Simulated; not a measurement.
## V_Be (site 2) in BeH2 (Ibam), charge −2

One charge state (−2) of a vacancy in BeH2 (Ibam), run in a cell of 72 host atoms with 1 Be taken out.

Method: plane-wave PAW DFT, PBEsol; relaxation and single points of a defect supercell at fixed charge in a uniform background.

## Step 1: Starting point

The cell holds 71 atoms: 23 Be and 48 H. Cell: a = 11.555 Å, b = 8.530 Å, c = 9.625 Å, α = 78.8°, β = 46.4°, γ = 54.8°. It derives from BeH2 (space group Ibam). Nearest the centre at fractional (0.125, 0.625, 0.875): H27 at 1.44 Å, H32 at 1.44 Å, H64 at 1.44 Å, H36 at 1.44 Å, Be19 at 2.44 Å, Be9 at 2.44 Å, Be12 at 2.44 Å, Be20 at 2.44 Å. The cell carries charge −2.

The host's dielectric constants go in as inputs: (3.63, 3.74, 3.59) for the electrons alone, (4.37, 5.16, 5.26) with the ions, from a response run on this crystal (DFPT, PBEsol) at that run's own cell.

The cell's shortest repeat is 8.0 Å.

## Step 2: Geometry, PBEsol

Random displacements of about 0.05 Å break the site symmetry at the start, so that the relaxation can reach a distorted minimum if there is one. Forces are taken at one point at (¼, ¼, ¼). The cell holds 2 electrons more than the neutral one, with a uniform background that keeps it neutral on the whole.

qm2.relax/input.yaml

```yaml
crystal:
  lattice:
    - [0.0, 8.75735955, 7.53777216]
    - [3.99332615, 0.0, 7.53777216]
    - [3.99332615, 8.75735955, 0.0]
  atoms:
    - { symbol: Be, position: [0.125, 0.625, 0.375] }
    - { symbol: Be, position: [0.375, 0.875, 0.625] }
    - { symbol: Be, position: [0.625, 0.125, 0.875] }
    - { symbol: Be, position: [0.875, 0.375, 0.125] }
    - { symbol: Be, position: [0.375, 0.875, 0.125] }
    - { symbol: Be, position: [0.625, 0.125, 0.375] }
    - { symbol: Be, position: [0.875, 0.375, 0.625] }
    - { symbol: Be, position: [0.02468412, 0.47531588, 0.64340939] }
    - { symbol: Be, position: [0.27468412, 0.72531588, 0.89340939] }
    - { symbol: Be, position: [0.52468412, 0.97531588, 0.14340939] }
    - { symbol: Be, position: [0.77468412, 0.22531588, 0.39340939] }
    - { symbol: Be, position: [0.14340939, 0.35659061, 0.02468412] }
    - { symbol: Be, position: [0.39340939, 0.60659061, 0.27468412] }
    - { symbol: Be, position: [0.64340939, 0.85659061, 0.52468412] }
    - { symbol: Be, position: [0.89340939, 0.10659061, 0.77468412] }
    - { symbol: Be, position: [0.10659061, 0.89340939, 0.22531588] }
    - { symbol: Be, position: [0.35659061, 0.14340939, 0.47531588] }
    - { symbol: Be, position: [0.60659061, 0.39340939, 0.72531588] }
    - { symbol: Be, position: [0.85659061, 0.64340939, 0.97531588] }
    - { symbol: Be, position: [0.22531588, 0.77468412, 0.60659061] }
    - { symbol: Be, position: [0.47531588, 0.02468412, 0.85659061] }
    - { symbol: Be, position: [0.72531588, 0.27468412, 0.10659061] }
    - { symbol: Be, position: [0.97531588, 0.52468412, 0.35659061] }
    - { symbol: H, position: [0.16190418, 0.99209117, 0.24854513] }
    - { symbol: H, position: [0.41190418, 0.24209117, 0.49854513] }
    - { symbol: H, position: [0.66190418, 0.49209117, 0.74854513] }
    - { symbol: H, position: [0.91190418, 0.74209117, 0.99854513] }
    - { symbol: H, position: [0.00790883, 0.83809582, 0.40254049] }
    - { symbol: H, position: [0.25790883, 0.08809582, 0.65254049] }
    - { symbol: H, position: [0.50790883, 0.33809582, 0.90254049] }
    - { symbol: H, position: [0.75790883, 0.58809582, 0.15254049] }
    - { symbol: H, position: [0.24854513, 0.59745951, 0.66190418] }
    - { symbol: H, position: [0.49854513, 0.84745951, 0.91190418] }
    - { symbol: H, position: [0.74854513, 0.09745951, 0.16190418] }
    - { symbol: H, position: [0.99854513, 0.34745951, 0.41190418] }
    - { symbol: H, position: [0.09745951, 0.74854513, 0.99209117] }
    - { symbol: H, position: [0.34745951, 0.99854513, 0.24209117] }
    - { symbol: H, position: [0.59745951, 0.24854513, 0.49209117] }
    - { symbol: H, position: [0.84745951, 0.49854513, 0.74209117] }
    - { symbol: H, position: [0.21958051, 0.78041949, 0.46069034] }
    - { symbol: H, position: [0.46958051, 0.03041949, 0.71069034] }
    - { symbol: H, position: [0.71958051, 0.28041949, 0.96069034] }
    - { symbol: H, position: [0.96958051, 0.53041949, 0.21069034] }
    - { symbol: H, position: [0.21069034, 0.28930966, 0.46958051] }
    - { symbol: H, position: [0.46069034, 0.53930966, 0.71958051] }
    - { symbol: H, position: [0.71069034, 0.78930966, 0.96958051] }
    - { symbol: H, position: [0.96069034, 0.03930966, 0.21958051] }
    - { symbol: H, position: [0.03041949, 0.46958051, 0.78930966] }
    - { symbol: H, position: [0.28041949, 0.71958051, 0.03930966] }
    - { symbol: H, position: [0.53041949, 0.96958051, 0.28930966] }
    - { symbol: H, position: [0.78041949, 0.21958051, 0.53930966] }
    - { symbol: H, position: [0.03930966, 0.96069034, 0.78041949] }
    - { symbol: H, position: [0.28930966, 0.21069034, 0.03041949] }
    - { symbol: H, position: [0.53930966, 0.46069034, 0.28041949] }
    - { symbol: H, position: [0.78930966, 0.71069034, 0.53041949] }
    - { symbol: H, position: [0.15254049, 0.50145487, 0.25790883] }
    - { symbol: H, position: [0.40254049, 0.75145487, 0.50790883] }
    - { symbol: H, position: [0.65254049, 0.00145487, 0.75790883] }
    - { symbol: H, position: [0.90254049, 0.25145487, 0.00790883] }
    - { symbol: H, position: [0.00145487, 0.65254049, 0.58809582] }
    - { symbol: H, position: [0.25145487, 0.90254049, 0.83809582] }
    - { symbol: H, position: [0.50145487, 0.15254049, 0.08809582] }
    - { symbol: H, position: [0.75145487, 0.40254049, 0.33809582] }
    - { symbol: H, position: [0.24209117, 0.41190418, 0.84745951] }
    - { symbol: H, position: [0.49209117, 0.66190418, 0.09745951] }
    - { symbol: H, position: [0.74209117, 0.91190418, 0.34745951] }
    - { symbol: H, position: [0.99209117, 0.16190418, 0.59745951] }
    - { symbol: H, position: [0.08809582, 0.25790883, 0.00145487] }
    - { symbol: H, position: [0.33809582, 0.50790883, 0.25145487] }
    - { symbol: H, position: [0.58809582, 0.75790883, 0.50145487] }
    - { symbol: H, position: [0.83809582, 0.00790883, 0.75145487] }
  host:
    repeats: [1, 1, 1]
    atoms:
      - { symbol: Be, position: [0.125, 0.625, 0.375] }
      - { symbol: Be, position: [0.375, 0.875, 0.625] }
      # ... 70 more atoms of the perfect host
total_charge: -2
basis:
  ecutwfc: 420
  xc_grid: 2
hamiltonian:
  xc: pbesol
kpoints:
  mp_grid: { grid: [1, 1, 1], shift: [0.25, 0.25, 0.25] }
scf:
  occupations: { method: fixed }
  max_iter: 100
output:
  forces: true
  charged_corrections:
    epsilon: [3.63, 3.74, 3.59]
    static_epsilon: [4.37, 5.16, 5.26]
    defect_position: [0.125, 0.625, 0.875]
relax:
  f_tol: 0.02
  max_steps: 80
  random_displacement: { amplitude: 0.05, seed: 6061 }
checkpoint:
  write: "../qm2.relax.run"
  compress: false
  write_wavefunctions: true
  write_every: 100000
```

Started as:

```
$ dft run input.yaml --threads 4 --pin off --max-ram 7536MiB --backend cpu --events-out ev --progress --plain --runs-dir out
```

Numbers of over 12 decimals in the logs are rounded to 6 here.

The log of the run:

```text
[... repeated set-up lines and file paths are left out, and long positions are rounded to six places ...]
Engine: dft, aarch64-unknown-linux-gnu
Pseudopotentials: kind: paw
Pseudopotential: Be, paw, valence charge 2, recommended cutoff 420 eV (normal), Be.paw
Pseudopotential: H, paw, valence charge 1, recommended cutoff 420 eV (normal), H.paw
Functional definition: PBEsol
  exchange = pbesol_x
  correlation = pbesol_c
Crystal: 71 atoms, lattice volume = 527.207 Å³
Basis set: ecut = 420 eV, 10305 PW (Γ), exchange–correlation on 160×120×144 points (8 copies of the dense FFT grid, shifted against one another)
Bands: 119, of which v1, the nominal top of the filled ones, is band 48 counted from 1 (47 counted from 0)
Symmetry: 1 space group operations
k-points: 1
Non-local potential: Be, projectors of the file, l = 0: 2, l = 1: 2, l = 2: 1
Non-local potential: H, projectors of the file, l = 0: 2, l = 1: 1
PAW form: soft (Blöchl's): semilocal exchange-correlation on the pseudo side does not see the compensation charge
PAW frozen core: Be, regenerated for the run's functional, and the local potential with it (the file was generated under x = pbe(κ = 0.804, μ = 0.219515), c = pbe(β = 0.066725))
PAW one-centre angular grid: Be, 110 points (default); XC on 64 Gauss nodes
PAW one-centre angular grid: H, 110 points (default); XC on 64 Gauss nodes
Initial density: superposition of atomic densities (neutral atoms scaled as one to the charged cell's electrons: chi_scale 0, normalization atom), corrected by the library's trained network
Initial wavefunctions: pseudopotential atomic-orbital guess
Functional: x = pbesol(κ = 0.804, μ = 0.123457), c = pbesol(β = 0.046)
SCF iter   1: F=—  HF=-2824.486229 eV  |F-HF|=—  |Δ(HF+E_count)|=         —  Δρ=1.53e-2  dr2=2.54e0  ethr=1.77e-3  ⟨swp⟩=6.0  Hψ=479  notcnv=0  defer=69
preconditioner: auto → Resta (q_TF=auto, 2.054 Å⁻¹)  ε∞=2.7  [insulator: Δε(μ)=4.349 eV  Ē_g=12.069 eV  n_scr=78 (ndim 8)  ℏωp=15.8 eV  f_vac=0.000  ε∞_Penn≈2.7]
SCF iter   2: F=—  HF=-2823.717241 eV  |F-HF|=—  |Δ(HF+E_count)|=   7.69e-1  Δρ=6.88e-3  dr2=4.42e-1  ethr=1.77e-3  ⟨swp⟩=2.0  Hψ=135  notcnv=0  defer=66
SCF iter   3: F=—  HF=-2823.574587 eV  |F-HF|=—  |Δ(HF+E_count)|=   1.43e-1  Δρ=1.82e-3  dr2=1.67e-2  ethr=4.60e-4  ⟨swp⟩=2.0  Hψ=133  notcnv=0  defer=69
SCF iter   4: F=—  HF=-2823.576461 eV  |F-HF|=—  |Δ(HF+E_count)|=   1.87e-3  Δρ=2.28e-4  dr2=3.51e-4  ethr=1.73e-5  ⟨swp⟩=3.0  Hψ=103  notcnv=0  defer=69
SCF iter   5: F=—  HF=-2823.576687 eV  |F-HF|=—  |Δ(HF+E_count)|=   2.27e-4  Δρ=5.70e-5  dr2=2.10e-5  ethr=3.66e-7  ⟨swp⟩=3.0  Hψ=101  notcnv=0  defer=69
SCF iter   6: F=-2823.576706 eV  HF=-2823.576705 eV  |F-HF|=4.96e-7  |Δ(HF+E_count)|=   1.81e-5  Δρ=9.60e-6  dr2=6.85e-7  ethr=1.04e-8  ⟨swp⟩=4.0  Hψ=223  notcnv=0
SCF 1 converged in 6 iterations: F = -2823.576706 eV  dr2 = 6.85e-7
  greatest PAW one-centre occupation: 0.390 electrons in one spin orbital (limit 2), on the Be atom at site 8 (counted from 0), in its partial waves of l = 0
relax step   1: F+E_penalty+E_count = -2823.57670599 eV  Δ(F+E_penalty+E_count) = +0.000e0 eV  max|allowed force component| = 1.808e0 eV/Å  Δτ_max = 0.0000 Å  (6 SCF iters, dr2 threshold 1.00e-5 eV, accepted)
[... the SCF cycles and remarks between the steps are left out from here to the last step ...]
relax step   2: F+E_penalty+E_count = -2824.72067579 eV  Δ(F+E_penalty+E_count) = -1.144e0 eV  max|allowed force component| = 6.699e-1 eV/Å  Δτ_max = 0.1930 Å  (5 SCF iters, dr2 threshold 1.00e-4 eV, accepted)
relax step   3: F+E_penalty+E_count = -2824.99872127 eV  Δ(F+E_penalty+E_count) = -2.780e-1 eV  max|allowed force component| = 1.723e-1 eV/Å  Δτ_max = 0.2000 Å  (5 SCF iters, dr2 threshold 2.80e-5 eV, accepted)
relax step   4: F+E_penalty+E_count = -2825.03503676 eV  Δ(F+E_penalty+E_count) = -3.632e-2 eV  max|allowed force component| = 8.323e-2 eV/Å  Δτ_max = 0.2000 Å  (5 SCF iters, dr2 threshold 1.96e-6 eV, accepted)
relax step   5: F+E_penalty+E_count = -2825.01236683 eV  Δ(F+E_penalty+E_count) = +2.267e-2 eV  max|allowed force component| = 3.240e-1 eV/Å  Δτ_max = 0.1688 Å  (6 SCF iters, dr2 threshold 4.58e-7 eV, rejected (line search))
relax step   6: F+E_penalty+E_count = -2825.04811418 eV  Δ(F+E_penalty+E_count) = -1.308e-2 eV  max|allowed force component| = 3.679e-2 eV/Å  Δτ_max = 0.0834 Å  (6 SCF iters, accepted)
relax step   7: F+E_penalty+E_count = -2825.05586638 eV  Δ(F+E_penalty+E_count) = -7.752e-3 eV  max|allowed force component| = 7.599e-2 eV/Å  Δτ_max = 0.1000 Å  (6 SCF iters, accepted)
relax step   8: F+E_penalty+E_count = -2825.06614157 eV  Δ(F+E_penalty+E_count) = -1.028e-2 eV  max|allowed force component| = 9.552e-2 eV/Å  Δτ_max = 0.0817 Å  (5 SCF iters, dr2 threshold 1.13e-6 eV, accepted)
relax step   9: F+E_penalty+E_count = -2825.07952147 eV  Δ(F+E_penalty+E_count) = -1.338e-2 eV  max|allowed force component| = 1.027e-1 eV/Å  Δτ_max = 0.0648 Å  (4 SCF iters, dr2 threshold 9.12e-6 eV, accepted)
relax step  10: F+E_penalty+E_count = -2825.09286887 eV  Δ(F+E_penalty+E_count) = -1.335e-2 eV  max|allowed force component| = 9.748e-2 eV/Å  Δτ_max = 0.0545 Å  (4 SCF iters, dr2 threshold 1.06e-5 eV, accepted)
relax step  11: F+E_penalty+E_count = -2825.09437567 eV  Δ(F+E_penalty+E_count) = -1.507e-3 eV  max|allowed force component| = 2.688e-1 eV/Å  Δτ_max = 0.1981 Å  (5 SCF iters, dr2 threshold 8.56e-6 eV, accepted)
relax step  12: F+E_penalty+E_count = -2825.14198427 eV  Δ(F+E_penalty+E_count) = -4.761e-2 eV  max|allowed force component| = 6.037e-2 eV/Å  Δτ_max = 0.2000 Å  (5 SCF iters, dr2 threshold 6.51e-5 eV, accepted)
relax step  13: F+E_penalty+E_count = -2825.17087383 eV  Δ(F+E_penalty+E_count) = -2.889e-2 eV  max|allowed force component| = 8.821e-2 eV/Å  Δτ_max = 0.2000 Å  (6 SCF iters, accepted)
relax step  14: F+E_penalty+E_count = -2825.14353218 eV  Δ(F+E_penalty+E_count) = +2.734e-2 eV  max|allowed force component| = 2.758e-1 eV/Å  Δτ_max = 0.1950 Å  (6 SCF iters, dr2 threshold 4.86e-7 eV, rejected (line search))
relax step  15: F+E_penalty+E_count = -2825.18322209 eV  Δ(F+E_penalty+E_count) = -1.235e-2 eV  max|allowed force component| = 3.925e-2 eV/Å  Δτ_max = 0.0788 Å  (6 SCF iters, accepted)
relax step  16: F+E_penalty+E_count = -2825.18445829 eV  Δ(F+E_penalty+E_count) = -1.236e-3 eV  max|allowed force component| = 2.638e-2 eV/Å  Δτ_max = 0.0402 Å  (5 SCF iters, accepted)
SCF iter   1: F=—  HF=-2825.186606 eV  |F-HF|=—  |Δ(HF+E_count)|=         —  Δρ=1.09e-3  dr2=4.59e-3  ethr=4.18e-5  ⟨swp⟩=5.0  Hψ=216  notcnv=0  defer=69
SCF iter   2: F=—  HF=-2825.185670 eV  |F-HF|=—  |Δ(HF+E_count)|=   9.37e-4  Δρ=5.39e-4  dr2=1.01e-3  ethr=4.78e-6  ⟨swp⟩=1.0  Hψ=127  notcnv=0  defer=68
SCF iter   3: F=—  HF=-2825.185434 eV  |F-HF|=—  |Δ(HF+E_count)|=   2.36e-4  Δρ=3.66e-5  dr2=5.67e-6  ethr=1.06e-6  ⟨swp⟩=3.0  Hψ=105  notcnv=0  defer=62
SCF iter   4: F=—  HF=-2825.185459 eV  |F-HF|=—  |Δ(HF+E_count)|=   2.52e-5  Δρ=6.76e-6  dr2=3.36e-7  ethr=5.90e-9  ⟨swp⟩=2.0  Hψ=101  notcnv=0  defer=62
SCF iter   5: F=-2825.185459 eV  HF=-2825.185459 eV  |F-HF|=1.01e-8  |Δ(HF+E_count)|=   1.58e-7  Δρ=1.39e-6  dr2=1.48e-8  ethr=1.04e-10  ⟨swp⟩=3.0  Hψ=219  notcnv=0
SCF 17 converged in 5 iterations: F = -2825.185459 eV  dr2 = 1.48e-8
relax step  17: F+E_penalty+E_count = -2825.18545914 eV  Δ(F+E_penalty+E_count) = -1.001e-3 eV  max|allowed force component| = 1.736e-2 eV/Å  Δτ_max = 0.0160 Å  (5 SCF iters, accepted)
NSCF: frozen V_eff on 1 k-points
the band table was solved once a step of the walk had ended and its energy, with any forces and stress, was formed, with the checks that follow a solve (783 applications of the Hamiltonian). They found nothing against the state; [...]
SCF converged after 5 iterations
Free energy (F): -2825.185459 eV
Harris-Foulkes:  -2825.185459 eV  (|F-HF|=1.01e-8)
Internal energy: -2825.185459 eV  (E = F + TS)
E sigma→0 (E₀):  -2825.185459 eV
Fermi energy:    0.202997 eV
--- Per-component energies (eV) ---
  E_band       = -343.602545
  E_kinetic    = 1137.428114
  E_local      = -1068.614725  (includes V_loc(G=0)·N_el)
  E_nonlocal   = 182.803515
  E_hartree    = 252.579247
  E_xc         = -879.934439
  E_vxc        = -1036.635545  (∫ρ·V_xc dr)
  E_paw        = -1341.884349  (= ΣΔE_a)
  E_vpaw       = -63.680566  (= ΣTr[D̂ρ^β])
  E_aug_tail   = -0.061836  (compensation charges beyond the density's cutoff)
  E_ewald      = -1107.720205
  E_core_change = 0.219221  (= ΣΔE_core)
  E_smearing   = -0.000000  (= −TS)
  E_closure    = 0.000000  (closes the sum)
  E_deformation_potential = -17.655846  (in the stress; not in F)
  Σ components = -2825.185459   (vs F -2825.185459, Δ=0.00e0)
--- Forces (eV/Å), atoms counted from 1 ---
  atom   1  Be     0.00545422    -0.00155134     0.00255799
  atom   2  Be     0.00120439    -0.00347670    -0.00190881
  [... 6 atoms left out ...]
  atom   9  Be     0.00330932    -0.00552913    -0.00355196
  [... 2 atoms left out ...]
  atom  12  Be     0.00354372     0.00403326    -0.00723031
  [... 6 atoms left out ...]
  atom  19  Be    -0.00153966     0.00066355    -0.00264152
  atom  20  Be     0.00046007    -0.00581090     0.00253492
  [... 6 atoms left out ...]
  atom  27  H     -0.00456546    -0.00072259    -0.00050790
  [... 4 atoms left out ...]
  atom  32  H     -0.00112651     0.00784249    -0.00928959
  [... 3 atoms left out ...]
  atom  36  H     -0.00251234    -0.01736383     0.00117850
  [... 6 atoms left out ...]
  atom  43  H     -0.00560873    -0.00367996    -0.00163966
  [... 1 atom left out ...]
  atom  45  H      0.00569525    -0.00572329     0.00135456
  [... 18 atoms left out ...]
  atom  64  H     -0.00176543    -0.00175360    -0.00020298
  [... 7 atoms left out ...]
  max |Σ_I F_I| component: 3.26e-5 eV/Å
--- Charged-cell corrections in eV (Makov–Payne, q = -2.000 e, ε = [4.370, 5.160, 5.260]) ---
  F (periodic)     = -2825.185459  (uncorrected; the corrections below are reported, never added to it)
  E_corr1          = +2.077756  (monopole, q²α_M/2ε̄L, of the cell on which ε is isotropic)
  F Makov-Payne    = -2823.107703  (F + E_corr1; no measured alignment; for a localised charge, not one spread in a band: unchecked)
  no potential alignment in this run, which stands beside a crystal: run the host's input off dft write-host-input, and read the two finished runs by dft place-levels (neither reads a slab, a wire or a sheet, whose cell leaves a vacuum)
--- Band table (eV) ---
  k-point 0: bands = ["-8.2687", "-7.2217", "-7.0152", "-6.9108", [... 111 left out ...] "12.1220", "12.3966", "12.4594", "12.5008"]
--- Relaxed structure (17 steps of the walk, 15 accepted, 0 SCFs on fresh bases) ---
  F+E_penalty+E_count = -2825.18545914 eV   max|allowed force component| = 1.736e-2 eV/Å
  atoms:
    - { symbol: Be, position: [0.121429, 0.626055, 0.370042] }
    - { symbol: Be, position: [0.373921, 0.879156, 0.610990] }
    [... 6 atoms left out ...]
    - { symbol: Be, position: [0.292985, 0.729859, 0.887249] }
    [... 2 atoms left out ...]
    - { symbol: Be, position: [0.137541, 0.341437, 0.042175] }
    [... 6 atoms left out ...]
    - { symbol: Be, position: [0.845280, 0.655077, 0.985072] }
    - { symbol: Be, position: [0.234670, 0.765906, 0.596654] }
    [... 6 atoms left out ...]
    - { symbol: H, position: [0.899027, 0.730862, 1.026375] }
    [... 4 atoms left out ...]
    - { symbol: H, position: [0.272539, 0.599496, 0.657386] }
    [... 3 atoms left out ...]
    - { symbol: H, position: [0.115764, 0.758166, 1.067967] }
    [... 6 atoms left out ...]
    - { symbol: H, position: [0.975663, 0.531259, 0.206566] }
    [... 1 atom left out ...]
    - { symbol: H, position: [0.458791, 0.538036, 0.723602] }
    [... 18 atoms left out ...]
    - { symbol: H, position: [0.317739, 0.309305, 0.863746] }
    [... 7 atoms left out ...]
```

Run time: 38 s. Hardware: 4 threads of Arm Neoverse V1, shared host; peak memory 0.75 GiB; 2.3 min of CPU time.

Step by step:

| step | energy less that of the first step (eV) | largest force component (eV/Å) |
| --- | --- | --- |
| 1 | 0.0000 | 1.8079 |
| 2 | -1.1440 | 0.6699 |
| 3 | -1.4220 | 0.1723 |
| 4 | -1.4583 | 0.0832 |
| 5 | -1.4357 | 0.3240 |
| 6 | -1.4714 | 0.0368 |
| 7 | -1.4792 | 0.0760 |
| 8 | -1.4894 | 0.0955 |
| 9 | -1.5028 | 0.1027 |
| 10 | -1.5162 | 0.0975 |
| 11 | -1.5177 | 0.2688 |
| 12 | -1.5653 | 0.0604 |
| 13 | -1.5942 | 0.0882 |
| 14 | -1.5668 | 0.2758 |
| 15 | -1.6065 | 0.0393 |
| 16 | -1.6078 | 0.0264 |
| 17 | -1.6088 | 0.0174 |

Relaxation steps 5, 14 were tried and not accepted.

The atoms that moved most (Å, from the sites as typed, ahead of the random displacement, the mean shift of all atoms taken out):

| atom | dx | dy | dz | length |
| --- | --- | --- | --- | --- |
| H36 | 0.337 | 0.831 | 0.204 | 0.920 |
| H64 | -0.349 | 0.812 | -0.209 | 0.908 |
| H49 | -0.077 | -0.070 | 0.855 | 0.861 |
| H53 | 0.079 | -0.057 | -0.839 | 0.845 |
| H31 | -0.084 | -0.346 | -0.209 | 0.413 |
| H57 | 0.070 | -0.346 | 0.203 | 0.407 |
| H61 | -0.091 | -0.295 | -0.156 | 0.345 |
| H68 | 0.079 | -0.286 | 0.148 | 0.332 |

The largest force component ends at 0.0174 eV/Å, within the tolerance of 0.02 eV/Å. The energy fell by 1.61 eV, counted from the randomly displaced start.

Neighbours of the ideal centre at the end:

| atom | distance (Å) |
| --- | --- |
| H32 | 1.471 |
| H27 | 1.517 |
| H64 | 2.256 |
| H36 | 2.271 |
| Be20 | 2.460 |
| Be19 | 2.462 |
| H48 | 2.531 |
| H52 | 2.541 |

(Part 1 of 2 ends here.)

[Logs are printed without paths, hosts, clocks, repeated set-up lines and the standing remarks that a program may print on its own settings, such as how far it seeks lower states.]

[Hosts, paths, dates, database ids (printed as entryN), source tags and the programs' standing remarks are cut or masked in the printed files.]

[A defect's name tells the site on which it was built; relaxed atoms can leave that site.]

[For some hosts the program warned that the k-mesh of the response run may be too coarse for force constants and the static dielectric constant; such warnings are not shown here.]
